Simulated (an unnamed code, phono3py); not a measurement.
# RbCl (Fm-3m): lattice thermal conductivity

Wanted: κ(T), lifetimes and mean free paths for RbCl.

What experiment has found for this phase:
- thermal conductivity 2.8 W/m/K near room temperature (given in “Combining the AFLOW GIBBS and Elastic Libraries to efficiently and robustly screen thermo-mechanical properties of solids”, 2017, arXiv:1611.05714)

Main program and level: unnamed code; DFT LDA, scalar-relativistic, plane waves, PAW.

Most raw output is cut from this account.

The database entry behind the starting cell differs from later determinations by our own check (about 0.5 % short), so it need not match the best structure at ambient conditions.

## (1) Starting point

Symmetry: Fm-3m, No. 225, cubic system. Conventional cell: a = 6.548 Å, b = 6.548 Å, c = 6.548 Å, α = 90.00°, β = 90.00°, γ = 90.00°. Nearest to Rb lie 6 Cl at 3.27 Å. Nearest to Cl lie 6 Rb at 3.27 Å. Farther neighbours and most contacts between anions are not listed.

## (2) A first coarse run

A cheap single point shows whether the cell is a metal or an insulator and how far it is from rest; that sets the k-mesh and the occupations of what follows.

The input, input.yaml:

```yaml
crystal:
  lattice:
    - [0.0, 3.274, 3.274]
    - [3.274, 0.0, 3.274]
    - [3.274, 3.274, 0.0]
  atoms:
    - { symbol: Rb, position: [0.0, 0.0, 0.0] }
    - { symbol: Cl, position: [0.5, 0.5, 0.5] }
kpoints:
  mp_grid: { grid: [6, 6, 6] }
hamiltonian:
  xc: lda
scf:
  occupations: { method: gaussian, width: 0.1 }
output:
  forces: true
  stress: true
  eigenvalues: true
```

Run with:

```sh
$ dft run input.yaml --threads 8 --pin off --max-ram 16384MiB --backend cpu --events-out ev --progress --plain --runs-dir out
```

Wall time 0.68 s (8 threads of Intel Xeon at 2.70GHz, shared host); peak memory 0.34 GiB.

Numbers from this step:

```
pressure          : -1.407 GPa
gap on the k-mesh : 4.595 eV
volume per atom   : 35.09 Å³
```

The start is under -1.4 GPa at this level and looks like an insulator or semiconductor on this mesh.

## (3) Relaxation

The vibrations must be taken about the equilibrium of this functional, not about the starting cell, so the structure is relaxed.

input.yaml, the sections that differ from step 2:

```yaml
scf:
  occupations: { method: gaussian, width: 0.02 }
output:
  forces: true
  stress: true
  eigenvalues: true
  write_density: true
  write_potential: true
  elf: true
  volumetric_format: npy
relax:
  adjacent_minimum: "off"
  f_tol: 0.005
  max_steps: 80
  cell: { stress_tol: 0.05 }
# crystal, kpoints, hamiltonian: as in step 2
```

Wall time 2.9 s (8 threads); peak memory 0.38 GiB; 10 s of CPU time.

Step by step:

```tsv
step	energy less that of the first step (eV)	largest force component (eV/Å)	pressure (GPa)	volume (Å³)
1	0.0000	0.0000	-1.41	70.19
2	-0.0199	0.0000	-0.72	67.24
3	-0.0253	0.0000	0.15	64.41
4	-0.0255	0.0000	0.00	64.83
5*	-0.0255	0.0000	0.00	64.83
```

Relaxation steps marked * repeat the geometry before them on a plane-wave basis chosen anew for their cell, so energy and pressure can jump there.

Forces are held to the 48 operations that the run works with; a distortion that breaks them can't arise in this run.

```tsv
conventional cell, symmetrised	before	after	change
a (Å)	6.548	6.377	-2.6 %
b (Å)	6.548	6.377	-2.6 %
c (Å)	6.548	6.377	-2.6 %
volume (Å³/atom)	35.09	32.42	-7.6 %
```

Final coordinates:

```xyz
2
Lattice="0.0000 3.1885 3.1885 3.1885 0.0000 3.1885 3.1885 3.1885 0.0000" Properties=species:S:1:pos:R:3 pbc="T T T"
Rb    0.0000    0.0000    0.0000
Cl    3.1885    3.1885    3.1885
```

This step gave:

| Item | Value |
| --- | --- |
| pressure | 0.003831 GPa |
| gap on the k-mesh | 4.850 eV |
| volume per atom | 32.42 Å³ |

ELF in the ac plane of the conventional cell at fractional y = 0.000, with atoms of Rb and Cl within 0.2 Å of it. It is the smooth field of the valence electrons, not physical close to the nuclei.

Values, 10 rows by 16 columns, each cell a mean:
```
0.57 0.81 0.76 0.22 0.20 0.71 0.85 0.75 0.69 0.84 0.82 0.42 0.11 0.56 0.84 0.66
0.63 0.55 0.31 0.05 0.10 0.44 0.65 0.72 0.73 0.69 0.55 0.22 0.04 0.19 0.47 0.61
0.25 0.22 0.15 0.05 0.02 0.06 0.12 0.18 0.20 0.15 0.08 0.03 0.02 0.10 0.19 0.24
0.82 0.80 0.67 0.29 0.05 0.29 0.65 0.76 0.77 0.71 0.47 0.10 0.13 0.55 0.77 0.82
0.56 0.81 0.83 0.44 0.11 0.61 0.84 0.54 0.37 0.75 0.78 0.26 0.21 0.74 0.85 0.67
0.69 0.84 0.82 0.42 0.11 0.56 0.84 0.66 0.57 0.81 0.76 0.22 0.20 0.71 0.85 0.75
0.73 0.69 0.55 0.22 0.04 0.19 0.47 0.61 0.63 0.55 0.31 0.05 0.10 0.44 0.65 0.72
0.20 0.15 0.08 0.03 0.02 0.10 0.19 0.24 0.25 0.22 0.15 0.05 0.02 0.06 0.12 0.18
0.77 0.71 0.47 0.10 0.13 0.55 0.77 0.82 0.82 0.80 0.67 0.29 0.05 0.29 0.65 0.76
0.37 0.75 0.78 0.26 0.21 0.74 0.85 0.67 0.56 0.81 0.83 0.44 0.11 0.61 0.84 0.54
```
Columns run along a (6.4 Å), rows up along c (6.4 Å), edges of the conventional cell, whose origin can differ from the input's. Atoms in or near the plane, at fractional coordinates: Rb at (0.00, 0.00), Rb at (0.50, 0.50), Cl at (0.50, 0.00), Cl at (0.00, 0.50).

Valence density in the ac plane of the conventional cell at fractional y = 0.000, with atoms of Rb and Cl within 0.2 Å of it. It is the smooth field of the valence electrons, not physical close to the nuclei.

Ten even steps from '0' (0.0 e/Å³) to '9' (2.0 e/Å³), each cell a mean:
```
895100276484100389
862000147752000148
320000012321000013
000000000000000000
000000000000000000
110000001110000001
531000025641000124
773100269984100258
175100388696100374
484100389895100276
752000148862000147
321000013320000012
000000000000000000
000000000000000000
110000001110000001
641000124531000025
984100258773100269
696100374175100388
```
Columns run along a (6.4 Å), rows up along c (6.4 Å), edges of the conventional cell, whose origin can differ from the input's. Atoms in or near the plane, at fractional coordinates: Rb at (0.00, 0.00), Rb at (0.50, 0.50), Cl at (0.50, 0.00), Cl at (0.00, 0.50).

Electrostatic potential energy in the ac plane of the conventional cell at fractional y = 0.000, with atoms of Rb and Cl within 0.2 Å of it. With pseudopotentials it is smooth inside the atoms' cores, unlike the true potential.

Ten even steps from '_' (-95 eV) to '@' (8 eV), each cell a mean:
```
__..##@@@@@@@@**====++%%@@@@@@%%==__
--**%%@@@@@@@@%%****##@@@@@@@@@@##==
%%%%@@@@@@@@@@@@@@@@@@@@@@@@@@@@@@%%
@@@@@@@@@@@@@@@@@@@@@@@@@@@@@@@@@@@@
@@@@@@@@@@@@@@@@@@@@@@@@@@@@@@@@@@@@
@@@@@@@@@@@@@@@@@@@@@@@@@@@@@@@@@@@@
%%%%@@@@@@@@@@%%##**%%@@@@@@@@@@@@%%
++**%%@@@@@@%%**....--%%@@@@@@@@##++
==++%%@@@@@@%%--____..**@@@@@@@@**==
==++%%@@@@@@%%==____..##@@@@@@@@**==
**##@@@@@@@@@@##==--**%%@@@@@@@@%%**
@@@@@@@@@@@@@@@@%%%%%%@@@@@@@@@@@@@@
@@@@@@@@@@@@@@@@@@@@@@@@@@@@@@@@@@@@
@@@@@@@@@@@@@@@@@@@@@@@@@@@@@@@@@@@@
@@@@@@@@@@@@@@@@@@@@@@@@@@@@@@@@@@@@
**%%@@@@@@@@@@@@%%%%%%@@@@@@@@@@%%##
..--%%@@@@@@@@##++++**%%@@@@@@%%**..
__..**@@@@@@@@**====++%%@@@@@@%%--__
```
Columns run along a (6.4 Å; values clipped at the 3rd and 97th percentile), rows up along c (6.4 Å), edges of the conventional cell, whose origin can differ from the input's. Atoms in or near the plane, at fractional coordinates: Rb at (0.00, 0.00), Rb at (0.50, 0.50), Cl at (0.50, 0.00), Cl at (0.00, 0.50).

The relaxation ends with a pressure of 0.00 GPa.

## (4) Relaxing to small residual forces and stress

The relaxation is repeated with tighter thresholds on force and stress, since phonons are sensitive to what is left; a change of mesh or smearing in the input moves the cell too.

The input, input.yaml:

```yaml
crystal:
  lattice:
    - [0.0, 3.1885406438, 3.1885406438]
    - [3.1885406438, 0.0, 3.1885406438]
    - [3.1885406438, 3.1885406438, 0.0]
  atoms:
    - { symbol: Rb, position: [0.0, 0.0, 0.0] }
    - { symbol: Cl, position: [0.5, 0.5, 0.5] }
kpoints:
  mp_grid: { grid: [6, 6, 6] }
hamiltonian:
  xc: lda
scf:
  occupations: { method: fixed }
output:
  forces: true
  stress: true
  eigenvalues: true
relax:
  adjacent_minimum: "off"
  f_tol: 0.001
  max_steps: 60
  cell: { stress_tol: 0.01 }
```

The job ended after 1.1 s (8 threads; peak memory 0.36 GiB).

Little changed from the start: no atom moved by 0.005 Å and no cell edge by 0.1 %.

This step gave:

| Property | Result |
| --- | --- |
| pressure | 0.003833 GPa |

The residual pressure is 0.0038 GPa, small enough for phonons.

## (5) An input with a fault

This input was changed on purpose, to see how the program answers.

input.yaml, the sections that differ from step 4:

```yaml
scf:
  occupations: { method: fixed }
  max_iter: 60
output:
  eigenvalues: true
phonons:
  supercell: [2, 2, 2]
  dielectric: false
  third_order: { supercell: [2, 2, 2], pair_cutoff: 3.339 }
  lattice_thermal_conductivity:
    qmesh: [9, 10, 11]
    temperatures: [300]
    isotope_mass_variance:
      - { species: Cl, variance: 0.0005827 }
      - { species: Rb, variance: 0.0001097 }
# crystal, kpoints, hamiltonian: as in step 4
# relax: removed
```

It took 0.15 s on 8 threads; peak memory 0.11 GiB.

The program refused the input before any cycle.

The program's message: “Error: invalid value for `phonons.lattice_thermal_conductivity.qmesh`: [9, 10, 11] is not mapped onto itself by every operation of the crystal's point group, which phonons.lattice_thermal_conductivity …”

The fault put into the input: a q mesh that breaks the point group.

## (6) A cheap rung, k-mesh 6×6×6, q-mesh of the transport sums 11×11×11

A small supercell and a short cutoff cost little, and show how far such settings carry.

input.yaml, the sections that differ from step 5:

```yaml
scf:
  occupations: { method: fixed }
phonons:
  method: fd
  dielectric: true
  supercell: [2, 2, 2]
  temperatures: { t_max: 1000, t_step: 50 }
  qpath:
    path:
      - [[0.0, 0.0, 0.0], [0.5, 0.0, 0.5], [0.625, 0.25, 0.625]]
      - [[0.375, 0.375, 0.75], [0.0, 0.0, 0.0], [0.5, 0.5, 0.5], [0.5, 0.25, 0.75], [0.5, 0.0, 0.5]]
    npoints: 10
  third_order: { supercell: [2, 2, 2], pair_cutoff: 3.339 }
  lattice_thermal_conductivity:
    qmesh: [11, 11, 11]
    temperatures: [100.0, 150.0, 200.0, 300.0, 400.0, 500.0]
    isotope_mass_variance:
      - { species: Cl, variance: 0.0005827 }
      - { species: Rb, variance: 0.0001097 }
# crystal, kpoints, hamiltonian, output: as in step 5
```

Wall time 2.2 min (8 threads); peak memory 1.9 GiB.

Numbers from this step:

| Quantity | Value |
| --- | --- |
| Γ frequencies | 0, 0, 0, 131.8, 131.8, 131.8 cm⁻¹ (negative: imaginary) |
| lowest frequency on the path | 0 cm⁻¹ |
| zero-point energy | 0.03762 eV/cell |
| point group | m-3m |
| highest frequency | 183 cm⁻¹ |
| Debye temperature from the second moment | 201 K |
| κ at 300 K (relaxation time) | 5.59 W/m/K |
| κ at 300 K (full solution) | 5.658 W/m/K |
| dipole term | run |
| mean free path at half of κ | 24.6 nm |
| share of κ above the three lowest branches | 0.04 |
| third-order blocks | 38 |
| periodic aliases dropped | 0 |
| largest relative sum-rule correction | 0.02775 |
| displaced cells, third order | 22 |

W/m/K. Kappa, by row:

```tsv
T (K)	RTA xx	RTA yy	RTA zz	full xx	full yy	full zz	coherence part xx	coherence part yy	coherence part zz	ending	iterations	least Ritz value
100	17.6	17.6	17.6	17.7	17.7	17.7	0.02349	0.02349	0.02349	converged	7	0.689
150	11.31	11.31	11.31	11.4	11.4	11.4	0.03154	0.03154	0.03154	converged	8	0.659
200	8.398	8.398	8.398	8.483	8.483	8.483	0.03727	0.03727	0.03727	converged	8	0.646
300	5.59	5.59	5.59	5.658	5.658	5.658	0.04607	0.04607	0.04607	converged	8	0.631
400	4.209	4.209	4.209	4.265	4.265	4.265	0.05313	0.05313	0.05313	converged	8	0.624
500	3.385	3.385	3.385	3.433	3.433	3.433	0.05917	0.05917	0.05917	converged	8	0.619
```

This rung gives 5.59 W/(m K) at 300 K by relaxation time, but with 16 atoms, 1 neighbour distance inside the cutoff and a 11×11×11 mesh it is a test, not the conductivity of the crystal.

## (7) Third-order constants on small settings, k-mesh 4×4×4, q-mesh of the transport sums 17×17×17

Changes to input.yaml since step 6:

```diff
@@ -9,3 +9,3 @@
 kpoints:
-  mp_grid: { grid: [6, 6, 6] }
+  mp_grid: { grid: [4, 4, 4] }
 hamiltonian:
@@ -19,3 +19,3 @@
   dielectric: true
-  supercell: [2, 2, 2]
+  qmesh: [4, 4, 4]
   temperatures: { t_max: 1000, t_step: 50 }
@@ -28,3 +28,3 @@
   lattice_thermal_conductivity:
-    qmesh: [11, 11, 11]
+    qmesh: [17, 17, 17]
     temperatures: [100.0, 150.0, 200.0, 300.0, 400.0, 500.0]
```

Elapsed: 87 s, on 8 threads; peak memory 1.7 GiB; 8.6 min of CPU time.

This step gave:

| Quantity | Value |
| --- | --- |
| Γ frequencies | 0, 0, 0, 131.7, 131.7, 131.7 cm⁻¹ (negative: imaginary) |
| zero-point energy | 0.03760 eV/cell |
| κ at 300 K (relaxation time) | 5.835 W/m/K |
| κ at 300 K (full solution) | 5.923 W/m/K |
| mean free path at half of κ | 23.9 nm |
| share of κ above the three lowest branches | 0.03 |
| largest relative sum-rule correction | 0.02777 |

W/m/K. Kappa, by row:

```tsv
T (K)	RTA xx	RTA yy	RTA zz	full xx	full yy	full zz	coherence part xx	coherence part yy	coherence part zz	ending	iterations	least Ritz value
100	18.46	18.46	18.46	18.64	18.64	18.64	0.02015	0.02015	0.02015	converged	7	0.689
150	11.84	11.84	11.84	11.97	11.97	11.97	0.02658	0.02658	0.02658	converged	8	0.653
200	8.781	8.781	8.781	8.896	8.896	8.896	0.03169	0.03169	0.03169	converged	8	0.635
300	5.835	5.835	5.835	5.923	5.923	5.923	0.04057	0.04057	0.04057	converged	8	0.616
400	4.39	4.39	4.39	4.461	4.461	4.461	0.04845	0.04845	0.04845	converged	9	0.595
500	3.529	3.529	3.529	3.589	3.589	3.589	0.05555	0.05555	0.05555	converged	9	0.589
```

This rung gives 5.83 W/(m K) at 300 K by relaxation time, but with 16 atoms, 1 neighbour distance inside the cutoff and a 17×17×17 mesh it is a test, not the conductivity of the crystal.

## (8) The ladder

Ladder, by row:

```tsv
cells or q mesh	k mesh	pair cutoff	atoms in the supercell	q-mesh of the transport sums	κ at 300 K (relaxation time) (W/m/K)	κ at 300 K (full solution) (W/m/K)	core-minutes
2x2x2	6x6x6	3.339	16	11×11×11	5.59	5.658	15.1
4x4x4	4x4x4	3.339	16	17×17×17	5.835	5.923	8.6
```

## (9) Outcome

| Property | Result |
| --- | --- |
| conductivity | not obtained on sound settings |

No conductivity was obtained: no run with a large enough supercell and cutoff finished.

[Logs are printed without paths, hosts, clocks, repeated set-up lines and the standing remarks that a program may print on its own settings, such as how far it seeks lower states.]

[Hosts, paths, dates, database ids (printed as entryN), source tags and the programs' standing remarks are cut or masked in the printed files.]

[A step with changed settings may run another functional than the one named; its input shows which.]
